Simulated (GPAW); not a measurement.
# Energy-loss spectra of TePb at finite momentum

What would EELS show for TePb at finite q?

Program: GPAW 26.7.0. Level of theory: DFT, PBE, plane-wave PAW (GPAW data sets), scalar-relativistic, RPA, finite momentum transfer. Results are calculated unless marked as measured.

## (1) The starting structure

The structure is cubic, space group Fm-3m (No. 225). The conventional cell has a = 6.462 Å, b = 6.462 Å, c = 6.462 Å, α = 90.00°, β = 90.00°, γ = 90.00°. Nearest to Pb lie 6 Te at 3.23 Å. Te has 6 Pb at 3.23 Å nearest. Farther neighbours and most contacts between anions are not listed.

## (2) Ground state

First the ground state: is it a metal or has it a gap?

This step: DFT, PBE, plane-wave PAW (GPAW data sets), scalar-relativistic, ground state (GPAW 26.7.0).

Input file gs.py:

```python
from ase import Atoms
from ase.dft.bandgap import bandgap
from gpaw import GPAW, PW, FermiDirac

atoms = Atoms(['Pb', 'Te'],
              cell=[[0.000000000000, 3.231000000000, 3.231000000000],
                    [3.231000000000, 0.000000000000, 3.231000000000],
                    [3.231000000000, 3.231000000000, 0.000000000000]],
              scaled_positions=[[0.000000000000, 0.000000000000, 0.000000000000],
                                [0.500000000000, 0.500000000000, 0.500000000000]],
              pbc=[True, True, True])
atoms.calc = GPAW(mode=PW(500), xc='PBE', kpts={'size': (6, 6, 6), 'gamma': True},
                  occupations=FermiDirac(0.05), maxiter=150, txt='gs.txt')
print('energy (eV)', atoms.get_potential_energy())
print('Fermi level (eV)', atoms.calc.get_fermi_level())
print('valence electrons', atoms.calc.get_number_of_electrons())
print('gap (eV)', bandgap(atoms.calc, output=None)[0])
print('direct gap (eV)', bandgap(atoms.calc, direct=True, output=None)[0])
atoms.calc.write('gs.gpw')
```

Launch:

```sh
$ OMP_NUM_THREADS=1 python gs.py
```

Numbers of over 12 decimals in the logs are rounded to 6 here.

The log of the run:

```text
__  _  _
 | _ |_)|_||  |
 |__||  | ||/\| - 26.7.0

Versions:
  Python: 3.12.14
  ASE:    3.29.0
  Numpy:  2.5.5
  Scipy:  1.18.1
  Libxc:  7.0.0

Input parameters:
  mode=PW(ecut=500.0),
  kpts=MonkhorstPack(size=(6, 6, 6), gamma=True),
  maxiter=150,
  occupations=Occupations(name='fermi-dirac', width=0.05, fixmagmom=False),
  xc=XC(name='PBE')

Diagonalizing LCAO Hamiltonian
Converting LCAO to pw mode

[...]
|          2 |       -11.037 |     2.000 |
|          3 |       -11.037 |     2.000 |
[...]
|         11 |         9.720 |     0.000 |
|         12 |         9.720 |     0.000 |

Gap: 0.692 eV
Transition (v -> c):
  (s=0, k=15, n=9, [0.50, 0.50, 0.50]) -> (s=0, k=15, n=10, [0.50, 0.50, 0.50])
No difference between direct/indirect transitions

--- standard output ---
energy (eV) -7.794937
Fermi level (eV) 6.043580
valence electrons 20.0
gap (eV) 0.692173
direct gap (eV) 0.692173
[key lines of the parts left out:]
Converged in 8 steps
Free energy:      -7.794952
dipole moment: (-27.310990, -27.310990, -27.310990)  # |e|*Ang
```

Wall time 7.1 s (1 thread of Arm Neoverse V1, shared host); peak memory 0.14 GiB.

Numbers from this step:

| Item | Value |
| --- | --- |
| energy | -7.795 eV |
| Fermi energy | 6.044 eV |
| gap on the k-mesh | 0.6922 eV |
| direct gap on the mesh | 0.6922 eV |
| electrons | 20 |

There is a gap, 0.69 eV on this mesh (points off the mesh can give less).

## (3) Bands for the response

The response needs many more empty bands than the density does.

This step: DFT, PBE, plane-wave PAW (GPAW data sets), scalar-relativistic, bands at fixed density (GPAW 26.7.0).

Input file nscf.py:

```python
from ase.dft.bandgap import bandgap
from gpaw import GPAW, FermiDirac

calc = GPAW('gs.gpw').fixed_density(kpts={'size': (9, 9, 9), 'gamma': True}, nbands=49, convergence={'bands': 43},
                                    occupations=FermiDirac(0.001), txt='nscf.txt')
print('gap (eV)', bandgap(calc, output=None)[0])
print('direct gap (eV)', bandgap(calc, direct=True, output=None)[0])
print('top band over the Fermi level (eV)', min(calc.get_eigenvalues(kpt=k)[42] for k in range(len(calc.get_ibz_k_points()))) - calc.get_fermi_level())
calc.write('full.gpw', mode='all')
```

Launch:

```sh
$ OMP_NUM_THREADS=1 python nscf.py
```

The log of the run:

```text
Diagonalizing LCAO Hamiltonian
Converting LCAO to pw mode
convergence criteria:
- Maximum integral of absolute [eigenst]ate change: 4e-08 eV^2 / valence electron
maximum number of iterations: 150

SCF iterations
|iter     |      energy | eigst |  dens |
|iter:   1||             | +3.75 |       |
|iter:   2||             | +2.40 |       |
|iter:   3||             | +1.52 |       |
[...]
|iter:  13||             | -6.28 |       |
|iter:  14||             | -6.92 |       |
|iter:  15||             | -7.44c|       |
SCF steps: 15
  __  _  _
 | _ |_)|_||  |
 |__||  | ||/\| - 26.7.0

Versions:
  Python: 3.12.14
  ASE:    3.29.0
  Numpy:  2.5.5
  Scipy:  1.18.1
  Libxc:  7.0.0

Input parameters:
  mode=PW(ecut=500.0),
  convergence={'bands': 43},
  gpts=array([24, 24, 24]),
  kpts=MonkhorstPack(size=(9, 9, 9), gamma=True),
  maxiter=150,
  nbands=49,
  occupations=Occupations(name='fermi-dirac', width=0.001, fixmagmom=False),
  parallel={},
  xc=XC(name='PBE')

--- standard output ---
gap (eV) 0.875650
direct gap (eV) 0.875650
top band over the Fermi level (eV) 27.946041
```

The job ended after 78 s (1 thread; peak memory 0.21 GiB).

Numbers from this step:

* gap on the k-mesh: 0.8757 eV
* direct gap on the mesh: 0.8757 eV

## (4) Loss at finite momentum

At finite momentum transfer the loss function −Im 1/ε shows plasmons and single-particle transitions.

This step: DFT, PBE, plane-wave PAW (GPAW data sets), scalar-relativistic, RPA, finite momentum transfer (GPAW 26.7.0).

Input file eels.py:

```python
import numpy as np
from gpaw.response.df import DielectricFunction

df = DielectricFunction('full.gpw', frequencies={'type': 'nonlinear', 'domega0': 0.03, 'omega2': 8},
                        ecut=60,
                        eta=0.2,
                        nbands=43,
                        txt='df.txt')
for i, q_c in enumerate([[0.1111111111, 0.0000000000, 0.0000000000], [0.2222222222, 0.0000000000, 0.0000000000], [0.4444444444, 0.0000000000, 0.0000000000]]):
    df.get_eels_spectrum(xc='RPA', q_c=np.array(q_c), filename=f'eels_{i}.csv')
```

Launch:

```sh
$ OMP_NUM_THREADS=1 python eels.py
```

The log of the run:

```text
Using integrator: PointIntegrator
NonLinearFrequencyDescriptor(from 0.000 to 48.339 eV, 461 points)
Nonperiodic BCs:  [False False False]
Using integrator: PointIntegrator
NonLinearFrequencyDescriptor(from 0.000 to 48.339 eV, 461 points)
Nonperiodic BCs:  [False False False]

Calculating chi0 body with:
    Ground state adapter containing:
    Number of spins: 1
    Number of kpoints: 729
    Number of irreducible kpoints: 35
    Number of completely occupied states: 10
    Number of partially occupied states: 10

    Linear response parametrization:
    q_c: [0.1111111111, 0.0, 0.0]
    Number of frequency points: 461
    Planewave cutoff: 60.0
    Number of bands: 43
    Number of planewaves: 62
    Broadening (eta): 0.2

Integrating chi0 body.

Symmetries of q_c:
    Direct symmetries (Uq -> q): 6
    Indirect symmetries (TUq -> q): 0
In total 6 allowed symmetries.

165 groups of equivalent kpoints. 77.366255% reduction.

Integral kind: spectral function
```

Run time: 51 s. Hardware: 1 thread; peak memory 0.34 GiB.

Read-outs, printed or worked out from the files:

| Quantity | Value |
| --- | --- |
| centre of weight of the strongest loss peak in the window | 14.19 eV |

The loss function −Im 1/ε(q,E) has structure finer than the step of the table below, so its rows give means over 1 eV, whole bins alone (the curve runs from 0 to 27.8 eV). Peaks (eV: height): q = 0.19 Å⁻¹ 14.1: 2.38, 18.7: 1.06; q = 0.37 Å⁻¹ 15.0: 2.11, 18.7: 1.16; q = 0.75 Å⁻¹ 8.3: 0.706, 15.5: 1.22, 20.1: 1.51.

The momentum lies along (-0.58, 0.58, 0.58); shown as far as the bands summed reach, 28 eV; sum at mesh points, not converged in k. Loss function −Im 1/ε(q,E) against energy loss; means over each step:

```
energy loss (eV)  q = 0.19 Å⁻¹  q = 0.37 Å⁻¹  q = 0.75 Å⁻¹
               1       0.00516       0.00384       0.00255
               2        0.0156        0.0136       0.00896
               3        0.0310        0.0287        0.0234
               4        0.0623        0.0451        0.0489
               5         0.155        0.0847        0.0843
               6         0.302         0.200         0.117
               7         0.325         0.374         0.183
               8         0.348         0.530         0.530
               9         0.460         0.448         0.567
              10         0.605         0.533         0.475
              11         0.781         0.721         0.524
              12          1.16         0.994         0.540
              13          1.56          1.29         0.799
              14          2.18          1.71         0.902
              15          1.96          1.96          1.08
              16          1.24          1.33          1.18
              17         0.949          1.05          1.08
              18         0.802         0.838          1.05
              19         0.953          1.06          1.28
              20         0.913          1.03          1.48
              21         0.909          1.03          1.38
              22         0.807         0.844         0.996
              23         0.654         0.664         0.767
              24         0.492         0.486         0.528
              25         0.410         0.404         0.437
              26         0.387         0.368         0.387
              27         0.389         0.379         0.384
```

## (5) What came out

| Quantity | Value |
| --- | --- |
| centre of weight of the strongest loss peak in the window (loss at finite momentum, q = 0.19 per Å) | 14.2 eV |

In words: At q = 0.19 Å⁻¹ the loss function has distinct maxima near 14.1 eV, 18.7 eV, 19.8 eV and 21.0 eV. Heights and fine structure depend on the k-mesh and the broadening typed. Spin-orbit coupling is left out although heavy atoms are present. The window ends at 28 eV, and stronger loss can lie above it. Excitons are missing, and the PBE gap shifts the onset of loss.

[Machine, clock and banner lines and Python warnings are left out of the logs.]

[Logs are printed without paths, hosts, clocks, repeated set-up lines and the standing remarks that a program may print on its own settings, such as how far it seeks lower states.]

[Hosts, paths, dates, database ids (printed as entryN), source tags and the programs' standing remarks are cut or masked in the printed files.]
